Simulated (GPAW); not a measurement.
# A GW run on LiCl (P6_3mc) in GPAW, with inputs changed

What do changed inputs do to GW on LiCl (P6_3mc)?

Method: LDA and many-body steps on it, plane waves, in GPAW 26.7.0.

### Step 1. The structure

It takes space group P6_3mc (No. 186, hexagonal). The conventional cell has a = 3.925 Å, b = 3.925 Å, c = 6.357 Å, α = 90.00°, β = 90.00°, γ = 120.00°. Nearest to Li lie 4 Cl at 2.40 Å. Nearest to Cl lie 4 Li at 2.40 Å. Farther neighbours and most contacts between anions are not listed.

Structure file:

```xyz
4
Lattice="3.9249 0.0000 0.0000 -1.9624 3.3990 0.0000 0.0000 0.0000 6.3572" Properties=species:S:1:pos:R:3 pbc="T T T"
Li    1.9624    1.1330    5.5690
Li    0.0000    2.2660    2.3904
Cl    1.9624    1.1330    3.1721
Cl    0.0000    2.2660    6.3507
```

The cell and positions are those that the Materials Project relaxed with its own functionals (PBE, PBE+U or r2SCAN), kept fixed. This is not the form that LiCl usually takes at ambient conditions.

### Step 2. Base

This step: GPAW 26.7.0; G0W0 on LDA, plane waves, PAW.

Now the one-shot GW correction: screening in the RPA, then the self-energy of the levels asked for.

File run.py:

```python
import json
import numpy as np
from gpaw.mpi import world
from gpaw.response.g0w0 import G0W0

gw = G0W0('full.gpw',
    filename='gw',
    kpts=[0],
    bands=(6, 10),
    ecut=48,
    nbands=64,
    integrate_gamma='WS',
    ppa=True)
gw.calculate()
res = {mode: {k: v for k, v in r.items() if k != 'sigma_eskwn'}
       for mode, r in gw.all_results.items()}

if world.rank == 0:
    with open('result.json', 'w') as f:
        json.dump(res, f, default=lambda x: x.tolist())
```

Command:

```sh
mpirun -n 4 gpaw python run.py
```

Numbers of over 12 decimals in the logs are rounded to 6 here.

The log of the run:

```text
Using integrator: PointIntegrator
FrequencyGridDescriptor(from 0.000+0.000j to 0.000+27.211j eV, 2 points)
Nonperiodic BCs:  [False False False]
Using integrator: PointIntegrator
FrequencyGridDescriptor(from 0.000+0.000j to 0.000+27.211j eV, 2 points)
Nonperiodic BCs:  [False False False]
  ___  _ _ _
 |   || | | |
 | | || | | |
 |__ ||_____|
 |___|

BZ k-points: Symmetries present (total): 6

  [... matrices ...]
18 k-points: 3 x 3 x 2 Monkhorst-Pack grid + [0.000000,0.000000,1/4]
6 k-points in the irreducible part of the Brillouin zone
       k-points in crystal coordinates                weights
   0:     0.00000000    0.00000000    0.00000000          1/18
   1:     0.00000000    0.00000000    0.50000000          1/18
   2:     0.33333333    0.00000000    0.00000000          6/18
   3:     0.33333333    0.00000000    0.50000000          6/18
   4:     0.33333333    0.33333333    0.00000000          2/18
   5:     0.33333333    0.33333333    0.50000000          2/18

Distributing spins, k-points and bands (1 x 1 x 4) over 4 processes
Number of blocks: 1

Quasi particle states:
k-points (IBZ indices): [0]
Band range: (6, 10)
  [... matrices ...]
Computational parameters:
Plane wave cut-off: 48 eV
Number of bands: 64
Coulomb cutoff: None
Broadening: 0.1 eV

fxc modes: GW
Kernel: RPA
Using Godby-Needs plasmon-pole approximation:
  Fitting energy: i*E0, E0 = 1.000 Hartree
Summing all q:

Calculating screened Coulomb potential
No Coulomb truncation
FrequencyGridDescriptor(from 0.000+0.000j to 0.000+27.211j eV, 2 points)
Removing empty qpoint cache files...

Calculating chi0 body with:
    Ground state adapter containing:
    Number of spins: 1
    Number of kpoints: 18
    Number of irreducible kpoints: 6
    Number of completely occupied states: 8
    Number of partially occupied states: 8
    Occupied states memory: 2.53125 M / cpu

    Linear response parametrization:
    q_c: [0.0, 0.0, 0.0]
    Number of frequency points: 2
    Planewave cutoff: 48.0
    Number of bands: 64
    Number of planewaves: 67
    Broadening (eta): 1e-06
    comm.size: 4
    kncomm.size: 4
    blockcomm.size: 1

    Memory estimate of potentially large arrays:
        chi0_wGG: 0.136993 M / cpu
Integrating chi0 body.

Symmetries of q_c:
    Direct symmetries (Uq -> q): 6
    Indirect symmetries (TUq -> q): 6
In total 12 allowed symmetries.

  [... matrices ...]
6 groups of equivalent kpoints. 66.666667% reduction.

Integral kind: response function
Integrating chi0 head and wings.

Symmetries of q_c:
    Direct symmetries (Uq -> q): 6
    Indirect symmetries (TUq -> q): 6
In total 12 allowed symmetries.

  [... matrices ...]
6 groups of equivalent kpoints. 66.666667% reduction.

Integral kind: response function wings

Calculating chi0 body with:
    Ground state adapter containing:
    Number of spins: 1
    Number of kpoints: 18
    Number of irreducible kpoints: 6
    Number of completely occupied states: 8
    Number of partially occupied states: 8
    Occupied states memory: 2.53125 M / cpu

[... the further q-points ...]

Results:
f:      Occupation numbers
eps:     KS-eigenvalues [eV]
vxc:     KS vxc [eV]
exx:     Exact exchange [eV]
sigma:   Self-energies [eV]
dsigma:  Self-energy derivatives
Z:       Renormalization factors
qp:      QP-energies [eV]

k-point 0 (0): (0.000, 0.000, 0.000)                GW
band       f     eps     vxc     exx   sigma  dsigma       Z      qp
                                                                   GW
   6   1.000  -1.437 -16.885 -21.120   2.486  -0.216   0.822  -2.875
   7   1.000  -1.419 -16.902 -21.089   2.457  -0.216   0.822  -2.841
   8   0.000   4.091  -8.932  -4.589  -2.855  -0.156   0.865   5.378
   9   0.000   6.379  -9.181  -4.401  -2.897  -0.161   0.861   8.000
```

Elapsed: 8.4 s, on 4 MPI ranks of Arm Neoverse V1, shared host; peak memory 1 GiB; 33 s of CPU time.

This step gave:

```
G0W0 gap on the points computed              : 8.219 eV
least direct G0W0 gap on the computed points : 8.219 eV
Z at the valence top                         : 0.8224
Z at the conduction bottom                   : 0.8649
starting gap on the mesh                     : 5.510 eV
k of the valence top                         : 0, 0, 0
k of the conduction bottom                   : 0, 0, 0
```

The gap on the mesh goes from 5.51 eV to 8.22 eV, a correction of +2.71 eV.

### Step 3. Low response cutoff

run.py: that of step 2 with these lines changed.

```diff
@@ -9,4 +9,4 @@
     bands=(6, 10),
-    ecut=48,
-    nbands=64,
+    ecut=10,
+    nbands=98,
     integrate_gamma='WS',
```

Command:

```sh
mpirun -n 4 gpaw python run.py
```

The log of the run:

```text
Using integrator: PointIntegrator
FrequencyGridDescriptor(from 0.000+0.000j to 0.000+27.211j eV, 2 points)
Nonperiodic BCs:  [False False False]
Using integrator: PointIntegrator
FrequencyGridDescriptor(from 0.000+0.000j to 0.000+27.211j eV, 2 points)
Nonperiodic BCs:  [False False False]
  ___  _ _ _
 |   || | | |
 | | || | | |
 |__ ||_____|
 |___|

BZ k-points: Symmetries present (total): 6

  [... matrices ...]
18 k-points: 3 x 3 x 2 Monkhorst-Pack grid + [0.000000,0.000000,1/4]
6 k-points in the irreducible part of the Brillouin zone
       k-points in crystal coordinates                weights
   0:     0.00000000    0.00000000    0.00000000          1/18
   1:     0.00000000    0.00000000    0.50000000          1/18
   2:     0.33333333    0.00000000    0.00000000          6/18
   3:     0.33333333    0.00000000    0.50000000          6/18
   4:     0.33333333    0.33333333    0.00000000          2/18
   5:     0.33333333    0.33333333    0.50000000          2/18

Distributing spins, k-points and bands (1 x 1 x 4) over 4 processes
Number of blocks: 1

Quasi particle states:
k-points (IBZ indices): [0]
Band range: (6, 10)
  [... matrices ...]
Computational parameters:
Plane wave cut-off: 10 eV
Number of bands: 98
Coulomb cutoff: None
Broadening: 0.1 eV

fxc modes: GW
Kernel: RPA
Using Godby-Needs plasmon-pole approximation:
  Fitting energy: i*E0, E0 = 1.000 Hartree
Summing all q:

Calculating screened Coulomb potential
No Coulomb truncation
FrequencyGridDescriptor(from 0.000+0.000j to 0.000+27.211j eV, 2 points)
Removing empty qpoint cache files...

Calculating chi0 body with:
    Ground state adapter containing:
    Number of spins: 1
    Number of kpoints: 18
    Number of irreducible kpoints: 6
    Number of completely occupied states: 8
    Number of partially occupied states: 8
    Occupied states memory: 2.53125 M / cpu

    Linear response parametrization:
    q_c: [0.0, 0.0, 0.0]
    Number of frequency points: 2
    Planewave cutoff: 10.0
    Number of bands: 98
    Number of planewaves: 3
    Broadening (eta): 1e-06
    comm.size: 4
    kncomm.size: 4
    blockcomm.size: 1

    Memory estimate of potentially large arrays:
        chi0_wGG: 0.000274658 M / cpu
Integrating chi0 body.

Symmetries of q_c:
    Direct symmetries (Uq -> q): 6
    Indirect symmetries (TUq -> q): 6
In total 12 allowed symmetries.

  [... matrices ...]
6 groups of equivalent kpoints. 66.666667% reduction.

Integral kind: response function
Integrating chi0 head and wings.

Symmetries of q_c:
    Direct symmetries (Uq -> q): 6
    Indirect symmetries (TUq -> q): 6
In total 12 allowed symmetries.

  [... matrices ...]
6 groups of equivalent kpoints. 66.666667% reduction.

Integral kind: response function wings

Calculating chi0 body with:
    Ground state adapter containing:
    Number of spins: 1
    Number of kpoints: 18
    Number of irreducible kpoints: 6
    Number of completely occupied states: 8
    Number of partially occupied states: 8
    Occupied states memory: 2.53125 M / cpu

    Linear response parametrization:
[... the further q-points ...]

Results:
f:      Occupation numbers
eps:     KS-eigenvalues [eV]
vxc:     KS vxc [eV]
exx:     Exact exchange [eV]
sigma:   Self-energies [eV]
dsigma:  Self-energy derivatives
Z:       Renormalization factors
qp:      QP-energies [eV]

k-point 0 (0): (0.000, 0.000, 0.000)                GW
band       f     eps     vxc     exx   sigma  dsigma       Z      qp
                                                                   GW
   6   1.000  -1.437 -16.885 -21.120   2.281  -0.159   0.863  -3.123
   7   1.000  -1.419 -16.902 -21.089   2.259  -0.157   0.864  -3.085
   8   0.000   4.091  -8.932  -4.589  -2.819  -0.157   0.865   5.409
   9   0.000   6.379  -9.181  -4.401  -2.843  -0.159   0.863   8.051
```

The job ended after 11 s (4 MPI ranks; peak memory 1.1 GiB).

Numbers from this step:

```
G0W0 gap on the points computed              : 8.493 eV
least direct G0W0 gap on the computed points : 8.493 eV
Z at the valence top                         : 0.8642
Z at the conduction bottom                   : 0.8646
starting gap on the mesh                     : 5.510 eV
k of the valence top                         : 0, 0, 0
k of the conduction bottom                   : 0, 0, 0
```

### Step 4. Unknown treatment of q = 0

run.py: that of step 3 with these lines changed.

```diff
@@ -9,5 +9,5 @@
     bands=(6, 10),
-    ecut=10,
+    ecut=64,
     nbands=98,
-    integrate_gamma='WS',
+    integrate_gamma='analytic',
     ppa=True)
```

Command:

```sh
mpirun -n 4 gpaw python run.py
```

The log of the run:

```text

--- the script ended with ---
KeyError: 'analytic'
```

It took 12 s on 4 MPI ranks; peak memory 0.48 GiB.

The run stopped with an error after 12 s.

The fault put into this input: unknown treatment of q = 0.

### Step 5. Side by side

Times are wall times on 4 MPI ranks of Arm Neoverse V1, shared host, good to a factor of about two.

```
                run   mesh  bands  screening cutoff (eV)  DFT gap (eV)  gap on the mesh (eV)  direct (eV)   time
               base  3×3×2     64                     48         5.510                 8.219        8.219  8.4 s
low response cutoff  3×3×2     98                     10         5.510                 8.493        8.493   11 s
```

### Step 6. Outcome

| Quantity | Value |
| --- | --- |
| base | 8.219 eV |
| low response cutoff | 8.493 eV |
| known limits | not at the basis limit; coarse k mesh |

What this shows: Low response cutoff: +0.274 eV against base (keys changed: ecut_chi and nbands; the shift is their joint effect). Bands and cutoff are finite, so the gap is not at the basis limit. The miss can reach some tenths of an eV and take either sign; the mesh is an error of its own. These stock PAW sets were not made for GW. In the G0W0 runs levels were corrected at 1 k point alone, so a gap called «on the mesh» is the least over those, and an edge elsewhere would be missed. The 3×3×2 mesh is coarse for this cell, which bears on the long-range parts of exchange and screening.

[Paths, hosts, dates, memory and timing lines, banners, echoed tables and standing remarks are left out of the program output.]

[Logs are printed without paths, hosts, clocks, repeated set-up lines and the standing remarks that a program may print on its own settings, such as how far it seeks lower states.]

[Runs of the session that timed out or met a known fault of the program may be left out.]

[Hosts, paths, dates, database ids (printed as entryN), source tags and the programs' standing remarks are cut or masked in the printed files.]
